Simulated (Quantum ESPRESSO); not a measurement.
# Carriers in PbSe (Clausthalite), part 2 of 5

Wanted: the gap, valleys, effective masses and constant-relaxation-time transport of PbSe (Clausthalite).

Quantum ESPRESSO 7.5; DFT PBE, scalar-relativistic, plane waves, PseudoDojo norm-conserving pseudopotentials, table sr-pbe-0.4.1-standard.

So far, gap on the ground-state mesh (eV): step 2 (a first look on a coarse mesh) 0.297.

## (3) Ground state

The self-consistent density of the unstrained cell, on which its band runs build.

Input file scf.in:

```
&control
   calculation = 'scf'
   prefix = 'x'
   outdir = './tmp'
   pseudo_dir = './pseudo'
   tprnfor = .true.
   tstress = .true.
/
&system
   ibrav = 0
   nat = 2
   ntyp = 2
   ecutwfc = 86.0
   occupations = 'smearing'
   smearing = 'gaussian'
   degauss = 0.002
/
&electrons
   conv_thr = 1.0d-12
   mixing_beta = 0.7
   electron_maxstep = 100
/
ATOMIC_SPECIES
 Pb    207.2000  Pb.upf
 Se     78.9710  Se.upf
CELL_PARAMETERS angstrom
     0.000000000    3.060650000    3.060650000
     3.060650000    0.000000000    3.060650000
     3.060650000    3.060650000    0.000000000
ATOMIC_POSITIONS crystal
 Pb     0.000000000   0.000000000   0.000000000
 Se     0.500000000   0.500000000   0.500000000
K_POINTS automatic
 10 10 10 0 0 0
```

Started as:

```console
OMP_NUM_THREADS=1 mpirun -n 4 pw.x -nk 4 -in scf.in > scf.out
```

Output:

```text
[banner, memory and clock lines left out]
Program PWSCF v.7.5

     Message from routine setup:
     using ibrav=0 with symmetry is DISCOURAGED, use correct ibrav instead

     G-vector sticks info

     bravais-lattice index     =            0
     lattice parameter (alat)  =       8.1795  a.u.
     unit-cell volume          =     386.9614 (a.u.)^3
     number of atoms/cell      =            2
     number of atomic types    =            2
     number of electrons       =        30.00
     number of Kohn-Sham states=           19
     kinetic-energy cutoff     =      86.0000  Ry
     charge density cutoff     =     344.0000  Ry
     scf convergence threshold =      1.0E-12
     mixing beta               =       0.7000
     number of iterations used =            8  plain     mixing
     Exchange-correlation= PBE
                           (   1   4   3   4   0   0   0)

     celldm(1)=   8.179515  celldm(2)=   0.000000  celldm(3)=   0.000000
     celldm(4)=   0.000000  celldm(5)=   0.000000  celldm(6)=   0.000000

     crystal axes: (cart. coord. in units of alat)
               a(1) = (   0.000000   0.707107   0.707107 )
               a(2) = (   0.707107   0.000000   0.707107 )
               a(3) = (   0.707107   0.707107   0.000000 )

     reciprocal axes: (cart. coord. in units 2 pi/alat)
               b(1) = ( -0.707107  0.707107  0.707107 )
               b(2) = (  0.707107 -0.707107  0.707107 )
               b(3) = (  0.707107  0.707107 -0.707107 )

     PseudoPot. # 1 for Pb read from file:
     ./pseudo/Pb.upf
     Pseudo is Norm-conserving + core correction, Zval = 14.0
     Using radial grid of 1678 points,  6 beta functions with:
                l(1) =   0
                l(2) =   0
                l(3) =   1
                l(4) =   1
                l(5) =   2
                l(6) =   2

     PseudoPot. # 2 for Se read from file:
     ./pseudo/Se.upf
     Pseudo is Norm-conserving + core correction, Zval = 16.0
     Using radial grid of 1214 points,  6 beta functions with:
                l(1) =   0
                l(2) =   0
                l(3) =   1
                l(4) =   1
                l(5) =   2
                l(6) =   2

     atomic species   valence    mass     pseudopotential
     Pb               14.00   207.20000     Pb( 1.00)
     Se               16.00    78.97100     Se( 1.00)

     48 Sym. Ops., with inversion, found

   Cartesian axes

     site n.     atom                  positions (alat units)
         1        Pb     tau(   1) = (   0.0000000   0.0000000   0.0000000  )
         2        Se     tau(   2) = (   0.7071068   0.7071068   0.7071068  )

     number of k points=    47  Gaussian smearing, width (Ry)=  0.0020
                       cart. coord. in units 2pi/alat
        k(    1) = (   0.0000000   0.0000000   0.0000000), wk =   0.0020000
        k(    2) = (   0.0707107   0.0707107  -0.0707107), wk =   0.0160000
        k(    3) = (   0.1414214   0.1414214  -0.1414214), wk =   0.0160000
        k(    4) = (   0.2121320   0.2121320  -0.2121320), wk =   0.0160000
        k(    5) = (   0.2828427   0.2828427  -0.2828427), wk =   0.0160000
        k(    6) = (  -0.3535534  -0.3535534   0.3535534), wk =   0.0080000
        k(    7) = (   0.1414214  -0.0000000   0.0000000), wk =   0.0120000
        k(    8) = (   0.2121320   0.0707107  -0.0707107), wk =   0.0480000
        k(    9) = (   0.2828427   0.1414214  -0.1414214), wk =   0.0480000
        k(   10) = (   0.3535534   0.2121320  -0.2121320), wk =   0.0480000
        k(   11) = (  -0.2828427  -0.4242641   0.4242641), wk =   0.0480000
        k(   12) = (  -0.2121320  -0.3535534   0.3535534), wk =   0.0480000
        k(   13) = (  -0.1414214  -0.2828427   0.2828427), wk =   0.0480000
        k(   14) = (  -0.0707107  -0.2121320   0.2121320), wk =   0.0480000
        k(   15) = (   0.0000000  -0.1414214   0.1414214), wk =   0.0240000
        k(   16) = (   0.2828427  -0.0000000   0.0000000), wk =   0.0120000
[...]
k(   40) = (   0.0000000  -0.2828427   0.4242641), wk =   0.0480000
        k(   41) = (  -0.1414214  -0.5656854   0.7071068), wk =   0.0480000
        k(   42) = (  -0.0707107  -0.4949747   0.6363961), wk =   0.0960000
        k(   43) = (  -0.0000000  -0.4242641   0.5656854), wk =   0.0480000
        k(   44) = (  -0.7071068   0.1414214   0.0000000), wk =   0.0240000
        k(   45) = (  -0.1414214  -0.4242641   0.7071068), wk =   0.0480000
        k(   46) = (  -0.0707107  -0.3535534   0.6363961), wk =   0.0480000
        k(   47) = (  -0.7071068   0.2828427   0.0000000), wk =   0.0240000

     Dense  grid:    41655 G-vectors     FFT dimensions: (  50,  50,  50)

     Initial potential from superposition of free atoms

     starting charge      29.9978, renormalised to      30.0000
     Starting wfcs are   18 randomized atomic wfcs +    1 random wfcs

     per-process dynamical memory:    51.0 Mb

     Self-consistent Calculation

     iteration #  1     ecut=    86.00 Ry     beta= 0.70
     Davidson diagonalization with overlap
     ethr =  1.00E-02,  avg # of iterations =  3.7

     Threshold (ethr) on eigenvalues was too large:
     Diagonalizing with lowered threshold

     Davidson diagonalization with overlap
     ethr =  2.56E-04,  avg # of iterations =  2.7

     total energy              =    -383.29047560 Ry
     estimated scf accuracy    <       0.07420351 Ry

     iteration #  2     ecut=    86.00 Ry     beta= 0.70
     Davidson diagonalization with overlap
     ethr =  2.47E-04,  avg # of iterations =  2.3

     total energy              =    -383.30942191 Ry
     estimated scf accuracy    <       0.04394852 Ry

     iteration #  3     ecut=    86.00 Ry     beta= 0.70
     Davidson diagonalization with overlap
     ethr =  1.46E-04,  avg # of iterations =  2.1

     total energy              =    -383.31920112 Ry
     estimated scf accuracy    <       0.00038022 Ry

     iteration #  4     ecut=    86.00 Ry     beta= 0.70
     Davidson diagonalization with overlap
     ethr =  1.27E-06,  avg # of iterations =  4.0

     total energy              =    -383.31928546 Ry
     estimated scf accuracy    <       0.00002904 Ry

     iteration #  5     ecut=    86.00 Ry     beta= 0.70
     Davidson diagonalization with overlap
     ethr =  9.68E-08,  avg # of iterations =  1.9

     total energy              =    -383.31928415 Ry
     estimated scf accuracy    <       0.00000562 Ry

     iteration #  6     ecut=    86.00 Ry     beta= 0.70
     Davidson diagonalization with overlap
     ethr =  1.87E-08,  avg # of iterations =  2.0

[...]
total energy              =    -383.31928607 Ry
     estimated scf accuracy    <          1.1E-12 Ry

     iteration # 12     ecut=    86.00 Ry     beta= 0.70
     Davidson diagonalization with overlap
     ethr =  1.00E-13,  avg # of iterations =  1.0

     End of self-consistent calculation

          k = 0.0000 0.0000 0.0000 (  5161 PWs)   bands (ev):

   -37.7807 -37.7807 -37.7783 -37.7783 -37.7783  -7.3300  -7.3300  -7.3300
    -7.3242  -7.3242  -4.1011   3.1834   7.6250   7.6250   7.6250  14.2059
    14.2059  14.2059  16.0243

          k = 0.0707 0.0707-0.0707 (  5149 PWs)   bands (ev):

   -37.7807 -37.7807 -37.7783 -37.7783 -37.7783  -7.3296  -7.3291  -7.3291
    -7.3244  -7.3244  -4.0249   2.9237   7.6506   7.6506   7.8077  13.4507
    13.7390  13.7390  15.8936

          k = 0.1414 0.1414-0.1414 (  5201 PWs)   bands (ev):

   -37.7807 -37.7807 -37.7783 -37.7783 -37.7783  -7.3340  -7.3340  -7.3287
    -7.3174  -7.3174  -3.8080   2.2933   7.7272   7.7272   8.2203  12.2280
    12.8481  12.8481  15.8871

          k = 0.2121 0.2121-0.2121 (  5231 PWs)   bands (ev):

   -37.7807 -37.7807 -37.7782 -37.7782 -37.7782  -7.3415  -7.3415  -7.3278
    -7.3074  -7.3074  -3.4929   1.5526   7.8458   7.8458   8.6738  11.1496
    12.0069  12.0069  16.3511

          k = 0.2828 0.2828-0.2828 (  5219 PWs)   bands (ev):

   -37.7806 -37.7806 -37.7782 -37.7782 -37.7782  -7.3475  -7.3475  -7.3272
    -7.2992  -7.2992  -3.1784   0.9382   7.9698   7.9698   9.1157  10.3065
    11.4112  11.4112  17.2636

          k =-0.3536-0.3536 0.3536 (  5210 PWs)   bands (ev):

   -37.7806 -37.7806 -37.7782 -37.7782 -37.7782  -7.3499  -7.3499  -7.3271
    -7.2960  -7.2960  -3.0360   0.6892   8.0266   8.0266   9.4930   9.7889
    11.1917  11.1917  18.0509

          k = 0.1414-0.0000 0.0000 (  5161 PWs)   bands (ev):

   -37.7807 -37.7807 -37.7783 -37.7783 -37.7783  -7.3317  -7.3305  -7.3260
    -7.3260  -7.3224  -3.9987   2.8729   7.4770   7.4770   8.1751  12.6657
    14.0830  14.0830  15.3366

          k = 0.2121 0.0707-0.0707 (  5195 PWs)   bands (ev):

   -37.7807 -37.7807 -37.7783 -37.7782 -37.7782  -7.3391  -7.3319  -7.3269
    -7.3206  -7.3159  -3.8266   2.4368   7.3817   7.4362   8.5808  11.6660
    13.5148  13.6817  15.2416

          k = 0.2828 0.1414-0.1414 (  5212 PWs)   bands (ev):

[...]
12.6983  12.9332  15.5825

          k = 0.3536 0.2121-0.2121 (  5212 PWs)   bands (ev):

[...]
12.1387  12.1918  16.3368

          k =-0.2828-0.4243 0.4243 (  5217 PWs)   bands (ev):

[...]
11.6247  12.0633  17.4073

          k =-0.2121-0.3536 0.3536 (  5221 PWs)   bands (ev):

[...]
11.3512  12.3942  17.4222

          k =-0.1414-0.2828 0.2828 (  5205 PWs)   bands (ev):

[...]
11.4861  12.9154  16.5541

          k =-0.0707-0.2121 0.2121 (  5199 PWs)   bands (ev):

[...]
12.0462  13.4653  16.1041

          k = 0.0000-0.1414 0.1414 (  5180 PWs)   bands (ev):

[...]
12.8915  13.8695  15.9366

          k = 0.2828-0.0000 0.0000 (  5209 PWs)   bands (ev):

[...]
14.1184  14.1184  14.4306

          k = 0.3536 0.0707-0.0707 (  5217 PWs)   bands (ev):

[...]
k = 0.4243 0.1414-0.1414 (  5211 PWs)   bands (ev):

[...]
k =-0.2121-0.4950 0.4950 (  5215 PWs)   bands (ev):

[...]
k =-0.1414-0.4243 0.4243 (  5215 PWs)   bands (ev):

[...]
k =-0.0707-0.3536 0.3536 (  5216 PWs)   bands (ev):

[...]
k = 0.0000-0.2828 0.2828 (  5220 PWs)   bands (ev):

[...]
k = 0.4243 0.0000-0.0000 (  5201 PWs)   bands (ev):

[...]
k = 0.4950 0.0707-0.0707 (  5209 PWs)   bands (ev):

[...]
k =-0.1414-0.5657 0.5657 (  5220 PWs)   bands (ev):

[...]
k =-0.0707-0.4950 0.4950 (  5222 PWs)   bands (ev):

[...]
k =-0.0000-0.4243 0.4243 (  5214 PWs)   bands (ev):

[...]
k = 0.5657-0.0000 0.0000 (  5213 PWs)   bands (ev):

[...]
k =-0.0707-0.6364 0.6364 (  5227 PWs)   bands (ev):

[...]
k = 0.0000-0.5657 0.5657 (  5222 PWs)   bands (ev):

[...]
k =-0.7071 0.0000 0.0000 (  5218 PWs)   bands (ev):

[...]
k = 0.2828 0.1414 0.0000 (  5198 PWs)   bands (ev):

[...]
k = 0.3536 0.2121-0.0707 (  5202 PWs)   bands (ev):

[...]
k =-0.2828-0.4243 0.5657 (  5204 PWs)   bands (ev):

[...]
k =-0.2121-0.3536 0.4950 (  5224 PWs)   bands (ev):

[...]
k = 0.4243 0.1414-0.0000 (  5205 PWs)   bands (ev):

[...]
k =-0.2121-0.4950 0.6364 (  5213 PWs)   bands (ev):

[...]
k =-0.1414-0.4243 0.5657 (  5223 PWs)   bands (ev):

[...]
k =-0.0707-0.3536 0.4950 (  5218 PWs)   bands (ev):

[...]
k = 0.0000-0.2828 0.4243 (  5219 PWs)   bands (ev):

[...]
12.4375  13.9265  16.4936

          k =-0.1414-0.5657 0.7071 (  5221 PWs)   bands (ev):

[...]
13.5656  14.5973  15.2789

          k =-0.0707-0.4950 0.6364 (  5217 PWs)   bands (ev):

[...]
13.8292  14.8505  15.6336

          k =-0.0000-0.4243 0.5657 (  5208 PWs)   bands (ev):

[...]
13.7045  14.6570  16.2578

          k =-0.7071 0.1414 0.0000 (  5228 PWs)   bands (ev):

   -37.7807 -37.7806 -37.7783 -37.7782 -37.7782  -7.4414  -7.3424  -7.3107
    -7.2916  -7.2853  -2.6563   1.8571   4.6440   6.0437   6.9332  13.4837
    13.8410  15.3312  15.4381

          k =-0.1414-0.4243 0.7071 (  5210 PWs)   bands (ev):

   -37.7807 -37.7806 -37.7782 -37.7782 -37.7782  -7.4063  -7.3267  -7.3264
    -7.3060  -7.2901  -2.7538   1.3812   5.6631   5.6962   8.4144  11.5615
    14.0771  14.1224  16.4208

          k =-0.0707-0.3536 0.6364 (  5220 PWs)   bands (ev):

   -37.7807 -37.7806 -37.7782 -37.7782 -37.7782  -7.4096  -7.3277  -7.3166
    -7.3162  -7.2876  -2.6774   1.3713   5.4327   5.5213   8.6902  11.2816
    14.2464  14.3827  17.1469

          k =-0.7071 0.2828 0.0000 (  5198 PWs)   bands (ev):

   -37.7807 -37.7806 -37.7782 -37.7782 -37.7782  -7.4204  -7.3272  -7.3222
    -7.3078  -7.2853  -2.6397   1.5251   5.0149   5.5394   8.3313  11.8339
    14.1157  14.7914  16.4712

     the Fermi energy is     9.6244 ev

!    total energy              =    -383.31928607 Ry
     estimated scf accuracy    <          6.3E-14 Ry
     smearing contrib. (-TS)   =      -0.00000000 Ry
     internal energy E=F+TS    =    -383.31928607 Ry

     The total energy is F=E-TS. E is the sum of the following terms:
     one-electron contribution =    -173.57266444 Ry
     hartree contribution      =     100.03658657 Ry
     xc contribution           =     -88.42680754 Ry
     ewald contribution        =    -221.35640068 Ry

     convergence has been achieved in  12 iterations

     Forces acting on atoms (cartesian axes, Ry/au):

     atom    1 type  1   force =    -0.00000000    0.00000000   -0.00000000
     atom    2 type  2   force =     0.00000000   -0.00000000   -0.00000000

     Total force =     0.000000     Total SCF correction =     0.000000

     Computing stress (Cartesian axis) and pressure

          total   stress  (Ry/bohr**3)                   (kbar)     P=       24.26
   0.00016492   0.00000000   0.00000000           24.26        0.00        0.00
   0.00000000   0.00016492   0.00000000            0.00       24.26        0.00
   0.00000000   0.00000000   0.00016492            0.00        0.00       24.26

     XML data file, charge density, pseudopotentials, collected wavefunctions
```

The job ended after 26 s (4 MPI ranks of AMD EPYC 7R43, shared host; peak memory 0.11 GiB; 1.7 min of CPU time).

This step gave:

- free energy: -5215.3246 eV
- energy per atom: -2607.6623 eV
- pressure: 2.426 GPa
- gap on the ground-state mesh: 0.2959 eV

The run ends at a pressure of 2.43 GPa.

(Continued in part 3 of 5.)

[Launcher and loader lines and one remark on files are left out of these logs.]

[Logs are printed without paths, hosts, clocks, repeated set-up lines and the standing remarks that a program may print on its own settings, such as how far it seeks lower states.]

[Hosts, paths, dates, database ids (printed as entryN), source tags and the programs' standing remarks are cut or masked in the printed files.]
